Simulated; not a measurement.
# Angle-resolved view of bilayer NbS2Br2, part 3 of 3

Aim: the bands that angle-resolved photoemission would see on bilayer NbS2Br2, and the vacuum level.

DFT, LDA, plane-wave PAW, default files, scalar-relativistic (the session's first sound run).

So far, gap on the k-mesh (eV): step 2 (layer-resolved bands, DOS and potential, LDA) 1.22; step 3 (with PBEsol) 1.25.

## Step 4: Constant-energy maps

This step: DFT, LDA, plane-wave PAW, default files, scalar-relativistic.

Analysers record intensity over the zone at fixed energy, so the same weights are taken on a square grid of wave vectors.

Contents of input.yaml:

```yaml
crystal:
  lattice:
    - [6.6243185221, 1.0e-10, 0.0]
    - [-3.271995555, 5.7598299429, 0.0]
    - [0.0, 0.0, 25.8150256442]
  atoms:
    - { symbol: S, position: [0.3159605247, 0.3159605247, 0.6902645777] }
    - { symbol: Br, position: [0.1849010368, 0.7785265834, 0.6702808677] }
    - { symbol: Br, position: [0.7785265834, 0.1849010368, 0.6702808677] }
    - { symbol: S, position: [0.5662955561, 0.5662955561, 0.6465234975] }
    - { symbol: Nb, position: [0.4217230051, 0.169664788, 0.6133027872] }
    - { symbol: Nb, position: [0.169664788, 0.4217230051, 0.6133027872] }
    - { symbol: S, position: [0.0254655869, 0.0254655869, 0.5790627163] }
    - { symbol: Br, position: [0.4072630925, 0.8161789937, 0.557296647] }
    - { symbol: Br, position: [0.8161789937, 0.4072630925, 0.557296647] }
    - { symbol: S, position: [0.2775752653, 0.2775752653, 0.5360739772] }
    - { symbol: S, position: [0.646327527, 0.646327527, 0.4639260228] }
    - { symbol: Br, position: [0.5166396998, 0.1077237986, 0.442703353] }
    - { symbol: Br, position: [0.1077237986, 0.5166396998, 0.442703353] }
    - { symbol: S, position: [0.8984372054, 0.8984372054, 0.4209372837] }
    - { symbol: Nb, position: [0.7542380043, 0.5021797872, 0.3866972128] }
    - { symbol: Nb, position: [0.5021797872, 0.7542380043, 0.3866972128] }
    - { symbol: S, position: [0.3576072362, 0.3576072362, 0.3534765025] }
    - { symbol: Br, position: [0.7390017555, 0.1453762089, 0.3297191323] }
    - { symbol: Br, position: [0.1453762089, 0.7390017555, 0.3297191323] }
    - { symbol: S, position: [0.6079422676, 0.6079422676, 0.3097354223] }
kpoints:
  mp_grid: { grid: [6, 6, 1] }
scf:
  occupations: { method: fermi_dirac, width: 0.02 }
  n_extra_bands: 26
hamiltonian:
  xc: lda
  pseudopotentials: { kind: paw }
output:
  forces: true
  write_potential: true
  volumetric_format: []
  eigenstates:
    kpoints:
      - [0.2872979, -0.267663, 0.0]
      - [0.3466897, -0.2969988, 0.0]
      - [0.4060816, -0.3263346, 0.0]
      - [0.4654734, -0.3556704, 0.0]
      - [-0.4751347, -0.3850063, 0.0]
      - [-0.4157429, -0.4143421, 0.0]
      # [... 305 more points ...]
      - [-0.0593918, 0.0293358, 0.0]
      - [0.0, 0.0, 0.0]
    e_range: [-3.0, 1.5]
    unfold:
      supercell_matrix: [[1, 0, 0], [0, 1, 0], [0, 0, 1]]
      layers:
        axis: 3
        edges: [0.154787, 0.403817, 0.405917, 0.594083, 0.596182, 0.845211]
```

Started as:

```bash
> dft run input.yaml --threads 8 --pin off --max-ram 20480MiB --backend cpu --events-out ev --progress --plain --runs-dir out
```

Numbers of over 12 decimals in the logs are rounded to 6 here.

Output:

```text
[...]
Crystal: 20 atoms, lattice volume = 984.971 Å³
Basis set: ecut = 420 eV, 19175 PW (Γ)
Bands: 104, of which v1, the nominal top of the filled ones, is band 78 counted from 1 (77 counted from 0)
Symmetry: 4 space group operations
[...]
k-points: 13 of 36
[...]
SCF iter   1: F=—  HF=-46294.943698 eV  |F-HF|=—  |Δ(HF+E_count)|=         —  Δρ=4.56e-3  dr2=1.55e-1  ethr=1.77e-3  ⟨swp⟩=7.7  Hψ=6739  notcnv=0  defer=48
[...]
SCF iter   9: F=-46294.922385 eV  HF=-46294.922385 eV  |F-HF|=4.99e-9  |Δ(HF+E_count)|=   2.19e-7  Δρ=1.31e-6  dr2=3.98e-8  ethr=6.41e-11  ⟨swp⟩=24.5  Hψ=13228  notcnv=0
SCF 1 converged in 9 iterations: F = -46294.922385 eV  dr2 = 3.98e-8
[...]
SCF converged after 9 iterations
Free energy (F): -46294.922385 eV
[...]
Internal energy: -46294.922385 eV  (E = F + TS)
E sigma→0 (E₀):  -46294.922385 eV
Fermi energy:    0.796161 eV
[...]
--- Forces (eV/Å), atoms counted from 1 ---
  atom   1  S      0.00059420     0.00102093     0.09096980
  atom   2  Br     0.01244882     0.00331378     0.08939325
  atom   3  Br    -0.00326761     0.01246102     0.08939325
  atom   4  S     -0.01120605    -0.01925379     0.07335828
  atom   5  Nb    -0.01006603     0.00089116     0.08362769
  atom   6  Nb     0.00574685    -0.00831222     0.08362769
  atom   7  S      0.01210205     0.02079328     0.02601458
  atom   8  Br    -0.01422096    -0.00047479     0.02227222
  atom   9  Br     0.00661143    -0.01259961     0.02227222
  atom  10  S     -0.00055782    -0.00095843     0.01832822
  atom  11  S      0.00055782     0.00095843    -0.01832822
  atom  12  Br     0.01422096     0.00047479    -0.02227222
  atom  13  Br    -0.00661143     0.01259961    -0.02227222
  atom  14  S     -0.01210205    -0.02079328    -0.02601458
  atom  15  Nb    -0.00574685     0.00831222    -0.08362769
  atom  16  Nb     0.01006603    -0.00089116    -0.08362769
  atom  17  S      0.01120605     0.01925379    -0.07335828
  atom  18  Br    -0.01244882    -0.00331378    -0.08939325
  atom  19  Br     0.00326761    -0.01246102    -0.08939325
  atom  20  S     -0.00059420    -0.00102093    -0.09096980
  max |Σ_I F_I| component: 6.94e-17 eV/Å
--- Band table (eV; the first three rows and the last of 13) ---
  k-point 0: bands = [... 74 lower, -1.0861, -1.0123, -0.1485, -0.0450, 1.7396, 1.9194, 2.0854, 2.1198, ... 22 higher]
  k-point 1: bands = [... 74 lower, -0.9025, -0.8589, -0.1333, -0.0158, 1.6838, 1.8303, 2.0208, 2.1347, ... 22 higher]
  k-point 2: bands = [... 74 lower, -0.8725, -0.8429, -0.0811, 0.0543, 1.6040, 1.8198, 2.0036, 2.0671, ... 22 higher]
  k-point 12: bands = [... 74 lower, -0.9864, -0.8808, -0.0998, 0.1699, 1.3919, 1.5100, 2.0048, 2.1420, ... 22 higher]
```

It took 6.4 min on 8 threads of Arm Neoverse V1, shared host; peak memory 14 GiB; 51 min of CPU time.

Numbers from this step:

- free energy: -46294.9224 eV
- Fermi energy: 0.7962 eV
- gap on the k-mesh: 1.222 eV
- ionisation potential, upper face: 5.606 eV
- upper vacuum level less the lowest empty level (Kohn–Sham affinity): 4.384 eV
- ionisation potential, lower face: 5.606 eV

A(k, E = -0.30 eV), top over kx and ky. Zero: valence-band maximum; centre [0, 0, 0]; axes [1, 0, 0], [0, 1, 0].

Ten even steps from '0' (0.86 eV⁻¹) to '9' (1.25 eV⁻¹):
```
4222234566532222211110000
3222234554321122221111000
2112223343210123332221111
1011122232210124443222222
0001111222211245554322223
0000111122222467764321234
0000011111234688864211135
0000000001235899863100136
1000000001247999853101246
1110000001357999742112346
2111100002468998532222345
2211110013578886432222344
3322211134688864311122233
4432222346888753100111122
5432222358998642000011112
6432112479997531000000111
6421013589997421000000001
6310013689985321000000000
5311124688864321111100000
4321234677642222211110000
3222234555421122221111000
2222223444210122322211101
1111222333210123433222112
0001111222211234554322223
0000111122222356654322224
```
Columns: kx (Å⁻¹) from -0.676 to 0.676; rows upwards: ky (Å⁻¹) from -0.676 to 0.676.

A(k, E = -0.80 eV), top over kx and ky. Zero: valence-band maximum; centre [0, 0, 0]; axes [1, 0, 0], [0, 1, 0].

Ten even steps from '0' (0.61 eV⁻¹) to '9' (1.33 eV⁻¹):
```
2111247888742112221110000
1112346777531122332211000
0112234565321124544321100
0011223443211246665422111
0001112232111368876432112
0000011122112489887421123
0000000111123699986311135
0000000000123799985211247
1000000000013689853111369
1110000000012467532112478
2211100000001233321123578
3322110000000111111123467
5432211000000000001122345
7643211111110000000112233
8753211233321000000011122
8742112357642100000000111
9631113589863100000000001
7421125899973210000000000
5311136899963211110000000
3211247889842112211100000
2112346788631112322111000
1112245666421123443221100
0011234454211235654322110
0001122332211357776432111
0000111222112478887421112
```
Columns: kx (Å⁻¹) from -0.676 to 0.676; rows upwards: ky (Å⁻¹) from -0.676 to 0.676.

Levels are drawn here with a half width of 0.2 eV, so heights of A(k,E) don't compare between steps with other widths.

In the map at -0.30 eV the intensity peaks 0.25 Å⁻¹ from the map's centre (the map runs past the first zone), and 100 % of the points pass 30 % of that peak; the grid step of 0.06 Å⁻¹ is coarse against sharp contours.

## Step 5: Summary of results

| Quantity | Value |
| --- | --- |
| ionisation potential | 5.61 eV |
| electron affinity (Kohn–Sham) | 4.38 eV |

In words: The valence top of bilayer NbS2Br2 lies 5.61 eV below the vacuum and the lowest empty level 4.38 eV. At 21.2 eV the valence spectrum has its highest listed peaks within 9.55 eV at 0.2 eV (Nb 4d), 2.1 eV (Br 4p) and 3.6 eV (Br 4p). At 1486.7 eV the valence spectrum has its highest listed peaks within 13 eV at 2.1 eV (Br 4p), 3.6 eV (Br 4p) and 11.1 eV (S 3s), and the deeper Br 4s line at 14.7 eV is higher still. The shell named is the one with most of the intensity, cross sections included, not always the one with most states there. In the main run, from 1486.7 eV towards hard X-rays the Br 4s share grows by 19 points, as its cross section falls more slowly with photon energy than those of the shells it gains on. With PBEsol, the ionisation potential moves from 5.61 to 5.41 eV. The structure comes from a computed Materials Project entry, not from a measurement. The in-plane lattice is the parent's, not this functional's own, and band edges are sensitive to such strain. The affinity uses the Kohn–Sham gap, which is too small, so the true affinity is lower and the true ionisation potential usually higher.

[Logs are printed without paths, hosts, clocks, repeated set-up lines and the standing remarks that a program may print on its own settings, such as how far it seeks lower states.]

[Hosts, paths, dates, database ids (printed as entryN), source tags and the programs' standing remarks are cut or masked in the printed files.]

[Maps of the electrostatic potential energy from the program leave out the sawtooth potential of an applied field or a dipole correction, so their vacuum need not be flat; work functions include it.]
